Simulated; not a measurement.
# C_Mg (−1) in a 54-atom cell of MgO (Fm-3m), part 2 of 2

Wanted: the geometry of C_Mg at charge −1 in MgO (Fm-3m), and the states that it brings. We take a cell of 54 host atoms with 1 Mg taken out and 1 C put in.

Plane-wave PAW DFT, r2SCAN; relaxation and single points of a defect supercell at fixed charge in a uniform background.

So far. Step 2 (Relaxation, r2SCAN): Among the atoms that came to bonding distance: O32–C51 1.30 Å (from 2.10).

### 3. Single point on the relaxed structure

Level of this step: plane-wave PAW DFT, r2SCAN; single point of a charged defect supercell on the structure relaxed with r2SCAN; PAW set soft_1.

Defect states can disperse in a cell of this size, so the energy is taken again at a 2×2×2 shifted mesh, on the relaxed structure. This run also reports how far each state near the gap is spread, and the spin density at the nuclei.

The sampling is now a 2×2×2 shifted mesh.

Input file qm1_M1.point/input.yaml:

```yaml
crystal:
  checkpoint: "../qm1_M1.relax.run"
  host: checkpoint
total_charge: -1
basis:
  ecutwfc: 500
  xc_grid: 2
hamiltonian:
  xc: r2scan
  pseudopotentials: { kind: paw, paw: { folder: soft_1 } }
kpoints:
  mp_grid: { grid: [2, 2, 2], shift: [0.5, 0.5, 0.5] }
magnetization:
  spin_polarized: true
  initial_magnetization: 1
  spin_locking: { lock_magnetization: hard }
scf:
  occupations: { method: fermi_dirac, width: 0.01 }
  max_iter: 80
output:
  forces: true
  eigenvalues: true
  charged_corrections:
    epsilon: 3.24
    static_epsilon: 10.37
    defect_position: [0.666667, 0.666667, 0.333333]
  eigenstates: { localisation: true }
  populations: true
  efg: {}
checkpoint:
  read: "../qm1_M1.relax.run"
  write: "../qm1_M1.point.run"
  compress: false
  write_wavefunctions: false
  write_every: 100000
```

Started as:

```console
$ dft run input.yaml --threads 4 --pin off --max-ram 7536MiB --backend cpu --events-out ev --progress --plain --runs-dir out
```

Numbers of over 12 decimals in the logs are rounded to 6 here.

Log:

```text
[...]
crystal.checkpoint: the structure is that of <dir>, a `relax` run, at its step 28: its result, under r2scan at a charge of -1 e; 54 atoms read, 0 with a starting moment; crystal.structure_sha256 for this input is
[...]
Crystal: 54 atoms, lattice volume = 502.776 Å³
Basis set: ecut = 500 eV, 12675 PW (Γ), exchange–correlation on 144×144×144 points (8 copies of the dense FFT grid, shifted against one another)
Bands: 268, of which v1, the nominal top of the filled ones, is band 214 counted from 1 (213 counted from 0)
Symmetry: 1 space group operations
[...]
k-points: 4 of 8 (time reversal used)
[...]
Stability of the state it starts from, as read at its close in the collinear treatment: not read, because the mixer in use, unlike msr1, does not test its closes by its own steps (another_mixer); its run was given moments
Starting moments: Σ|m| = 1 μB on 54 of 54 sites; this step starts from the density that it was given
[...]
SCF iter  12: F=-65758.747816 eV  HF=-65758.747816 eV  |F-HF|=3.80e-9  |Δ(HF+E_count)|=   3.02e-8  Δρ=1.07e-6 (↑1.07e-6 ↓4.55e-7)  dr2=2.91e-9  dr2_τ=5.86e-11  dr2_m=1.06e-9  M=1.000 μB ∫|m|=1.110 μB  ethr=1.57e-12  ⟨swp⟩=5.2  Hψ=6424  notcnv=0
SCF 1 converged in 12 iterations: F = -65758.747816 eV  dr2 = 2.91e-9
[...]
this state was not tested for a lower state beside it, because the mixer in use, unlike msr1, does not test its closes by its own steps (another_mixer; see scf.mixing.algorithm and scf.lower_state_search)
SCF converged after 12 iterations
Magnetization: 1.0000 μB (214.0000 up, 213.0000 down)
Absolute magnetization: 1.1088 μB (∫|ρ↑−ρ↓|, with the PAW one-centre terms)
[...]
Per-site moments (μB) at R_I (Å): [(1.109384146672953e-5, 0.816407), (0.00342055, 0.853099), (-1.5013130876246823e-5, 0.863650), [... 51 left out ...]
Free energy (F): -65758.747816 eV
[...]
Internal energy: -65758.747816 eV  (E = F + TS)
E sigma→0 (E₀):  -65758.747816 eV
Fermi energy:    11.253878 (↑ 11.253878, ↓ 10.502963) eV
[...]
--- Forces (eV/Å), atoms counted from 1 ---
  atom   1  Mg    -0.00148122    -0.00006553    -0.00990544
  atom   2  O      0.01065549     0.00156410    -0.00010589
  [... 12 atoms left out ...]
  atom  15  Mg     0.00709941    -0.01185051     0.00553641
  [... 12 atoms left out ...]
  atom  28  O      0.01304122     0.04337495     0.00431093
  [... 3 atoms left out ...]
  atom  32  O     -0.03613013    -0.14194257    -0.03180048
  [... 1 atom left out ...]
  atom  34  O     -0.01328128    -0.00369290    -0.01250526
  [... 9 atoms left out ...]
  atom  44  O     -0.02530775    -0.01598178    -0.00369464
  [... 1 atom left out ...]
  atom  46  O     -0.01066483    -0.02129727    -0.01195929
  atom  47  Mg     0.00235514     0.00238224     0.01339285
  [... 2 atoms left out ...]
  atom  50  O     -0.00520230     0.02245753     0.03409899
  atom  51  C      0.01262506     0.05852711    -0.02223589
  [... 1 atom left out ...]
  atom  53  Mg     0.00484661     0.00005844     0.00647961
  [... 1 atom left out ...]
  max |Σ_I F_I| component: 2.37e-2 eV/Å
--- PAW observables at the nuclei: V_zz in 10²¹ V/m², potentials from the cell's mean, atoms counted from 1 ---
  [... 28 lines on atoms farther from the defect left out ...]
  atom  15  Mg V_zz =    -0.469257   η = 0.5012   by run symmetry: allowed
            electrostatic potential = -1105.394242 V   contact ρ = 7811.556942 e/Å³   contact ρ_s (e/Å³): all electrons -0.000118, valence -0.000116
  [... 24 lines on atoms farther from the defect left out ...]
  atom  28  O  V_zz =    -2.012552   η = 0.9020   by run symmetry: allowed
[...]
atom  32  O  V_zz =    -8.405633   η = 0.2213   by run symmetry: allowed
[...]
atom  34  O  V_zz =    -3.122444   η = 0.1308   by run symmetry: allowed
[...]
atom  44  O  V_zz =    -4.698221   η = 0.0879   by run symmetry: allowed
[...]
atom  46  O  V_zz =    -2.596070   η = 0.0736   by run symmetry: allowed
[...]
atom  47  Mg V_zz =    -0.480010   η = 0.4916   by run symmetry: allowed
[...]
atom  50  O  V_zz =    +1.997048   η = 0.9621   by run symmetry: allowed
[...]
atom  51  C  V_zz =    +8.786098   η = 0.4022   by run symmetry: allowed
[...]
atom  53  Mg V_zz =    -0.532778   η = 0.6368   by run symmetry: allowed
[...]
--- Charged-cell corrections in eV (Makov–Payne, q = -1.000 e, ε = 3.240 of the electrons, 10.370 with the ions) ---
[...]
E_corr1          = +0.807157  (monopole, q²α_M/2εL)
  F Makov-Payne    = n/a  (the rows are of the electrons' constant alone; dft place-levels tells what screens the charge)
[...]
--- Band table (eV; the first three rows and the last of 8) ---
[...]
[... further k-points left out ...]
--- Löwdin populations: 54 sites ---
  site symbol       q [e]    m [muB]
     0     Mg      8.4401     0.0001
     1      O      7.4305     0.0023
  [... 12 atoms left out ...]
    14     Mg      8.4351    -0.0001
  [... 12 atoms left out ...]
    27      O      7.3675     0.0009
  [... 3 atoms left out ...]
    31      O      6.7034     0.1183
  [... 1 atom left out ...]
    33      O      7.4206     0.0290
  [... 9 atoms left out ...]
    43      O      7.4210     0.0342
  [... 1 atom left out ...]
    45      O      7.4387     0.0010
    46     Mg      8.4352    -0.0001
  [... 2 atoms left out ...]
    49      O      7.3607     0.0006
    50      C      4.2493     0.7877
  [... 1 atom left out ...]
    52     Mg      8.4358    -0.0001
  [... 1 atom left out ...]
  spilling = 0.008638 (of n_electrons = 427.000000)
```

Run time: 3.3 min. Hardware: 4 threads of Arm Neoverse V1, shared host; peak memory 3.8 GiB.

The column dr2 measures how far the density is from self-consistency, as an energy; F and HF (Harris–Foulkes) agree once it is small.

Under r2SCAN at a 2×2×2 shifted mesh the largest force component on this structure is 0.14 eV/Å, so it isn't at rest in these settings.

States next to the filling edge at the first k-point, on the run's own zero (eigenstates.tsv). The participation number counts the atoms that a state is spread over, of 54; bands count from 0.

| spin | band | energy (eV) | occupation | participation | largest share on | share |
| --- | --- | --- | --- | --- | --- | --- |
| down | 207 | 7.299 | 1.00 | 12.4 | O34 | 0.18 |
| down | 208 | 7.366 | 1.00 | 11.3 | O44 | 0.20 |
| down | 209 | 7.590 | 1.00 | 12.0 | O34 | 0.15 |
| down | 210 | 7.658 | 1.00 | 12.1 | O44 | 0.19 |
| down | 211 | 7.694 | 1.00 | 7.2 | O46 | 0.28 |
| down | 212 | 8.586 | 1.00 | 5.1 | C51 | 0.32 |
| down | 213 | 12.214 | 0.00 | 2.7 | C51 | 0.58 |
| down | 214 | 13.093 | 0.00 | 2.8 | C51 | 0.58 |
| down | 215 | 13.853 | 0.00 | 52.1 | C51 | 0.03 |
| down | 216 | 15.671 | 0.00 | 50.1 | O54 | 0.03 |
| down | 217 | 16.224 | 0.00 | 40.3 | O32 | 0.07 |
| up | 208 | 7.333 | 1.00 | 11.9 | O44 | 0.19 |
| up | 209 | 7.545 | 1.00 | 11.1 | O34 | 0.16 |
| up | 210 | 7.631 | 1.00 | 13.8 | O44 | 0.16 |
| up | 211 | 7.662 | 1.00 | 7.3 | O46 | 0.32 |
| up | 212 | 8.169 | 1.00 | 6.3 | O44 | 0.27 |
| up | 213 | 10.524 | 1.00 | 2.7 | C51 | 0.58 |
| up | 214 | 11.885 | 0.00 | 2.7 | C51 | 0.58 |
| up | 215 | 13.823 | 0.00 | 52.3 | O6 | 0.03 |
| up | 216 | 15.646 | 0.00 | 50.0 | O54 | 0.03 |
| up | 217 | 16.162 | 0.00 | 36.4 | O32 | 0.08 |
| up | 218 | 16.296 | 0.00 | 45.1 | O20 | 0.04 |

Under r2SCAN at the first k-point of a 2×2×2 shifted mesh, the highest filled state is spin up, spread over 3 of 54 atoms, and the lowest empty one, 1.36 eV above it, is spin up, spread over 3 of 54 atoms.

Valence electrons by atom (Löwdin), nearest atoms first, with the excess over far atoms of the same element, which can also hold differences between inequivalent host sites (the log counts sites from 0):

| atom | distance from the centre (Å) | electrons | excess |
| --- | --- | --- | --- |
| C51 | 0.97 | 4.249 | - |
| O32 | 2.21 | 6.703 | -0.726 |
| O46 | 2.22 | 7.439 | 0.009 |
| O50 | 2.23 | 7.361 | -0.069 |
| O28 | 2.25 | 7.367 | -0.062 |
| O34 | 2.31 | 7.421 | -0.009 |
| O44 | 2.40 | 7.421 | -0.009 |
| Mg15 | 2.87 | 8.435 | -0.003 |

The largest moments in the atoms' spheres: C51 0.26, O32 0.09, O44 0.04, O34 0.03, Mg49 0.01, O54 0.00 μB.

Contact couplings A = (2/3) μ0 ge μB gN μN ρs / (2S h), for each element's most abundant magnetic isotope:

| atom | isotope | distance from the centre (Å) | contact spin density (e/Å³) | A (MHz) |
| --- | --- | --- | --- | --- |
| C51 | 13C | 0.97 | 0.610 | 101.6 |
| O34 | 17O | 2.31 | 0.357 | -32.0 |
| O44 | 17O | 2.40 | 0.333 | -29.9 |
| O32 | 17O | 2.21 | 0.258 | -23.2 |
| Mg49 | 25Mg | 2.99 | 0.266 | -10.8 |
| O54 | 17O | 3.61 | 0.0457 | -4.1 |
| O26 | 17O | 3.61 | 0.0406 | -3.6 |
| Mg21 | 25Mg | 3.05 | 0.0887 | -3.6 |
| O2 | 17O | 4.63 | 0.0373 | -3.3 |
| Mg19 | 25Mg | 4.24 | 0.0693 | -2.8 |

From the caveats of place-levels on the r2SCAN run of this state at a 2×2×2 shifted mesh, each cut to its opening words:

- charge −1 (1 μB): its alignment with the host at atomic sites is doubtful: the cell is too small to show whether the defect's potential has decayed: take a larger one
- charge −1 (1 μB): flagged: stability check not made

### 4. What came out

* charge: −1
* total moment: 1.00 μB, locked in the input
* energy gained in the first finished relaxation of this state as set up: 3.43 eV, from the randomly displaced start
* largest displacement from the ideal sites: 0.97 Å
* neighbours of C51: O 1.30, Mg 2.32, O 2.42, O 2.44, O 2.47, Mg 2.51, Mg 2.52 Å
* correction by place-levels, image charge and alignment (r2SCAN): 0.41 eV
* move of C51 off its site: 0.96 Å
* highest filled state at the first k-point: spin up, spread over 3 of 54 atoms
* lowest empty state at the first k-point: 1.36 eV above it, spin up, spread over 3 of 54 atoms
* largest contact hyperfine coupling: 102 MHz (13C, C51)

In words: At charge −1 the cell relaxes by 3.43 eV from its start (a figure that depends in part on that start) in its first finished relaxation; after the last one (r2SCAN) atoms stand up to 0.97 Å from the ideal sites; at the first k-point the highest filled state is spread over 3 of 54 atoms and the lowest empty one lies 1.36 eV above it. place-levels (r2SCAN) holds charge −1 at 1 μB, and puts (0/−1) at 4.17 eV above the valence top, with a gap of 5.68 eV. The energy fell by 3.428 eV from the randomly displaced start; against the sites as typed, C51 ends farthest off, by 0.97 Å, once the mean shift is taken out. C51 ends 0.97 Å from where it was put, so the defect's name tells the start alone. Against a neutral run at the same places, place-levels reads the difference in charge as narrow (0.92 Å where it is widest against the cell, wide from 1.26 Å); the carrier so read can be that of either run. Keep in mind: the images are only 8.9 Å apart; r2SCAN makes the gap too small and tends to spread out bound carriers; force components of up to 0.14 eV/Å remain in a run at the final settings.

[Logs are printed without paths, hosts, clocks, repeated set-up lines and the standing remarks that a program may print on its own settings, such as how far it seeks lower states.]

[Hosts, paths, dates, database ids (printed as entryN), source tags and the programs' standing remarks are cut or masked in the printed files.]

[A defect's name tells the site on which it was built; relaxed atoms can leave that site.]

[For some hosts the program warned that the k-mesh of the response run may be too coarse for force constants and the static dielectric constant; such warnings are not shown here.]
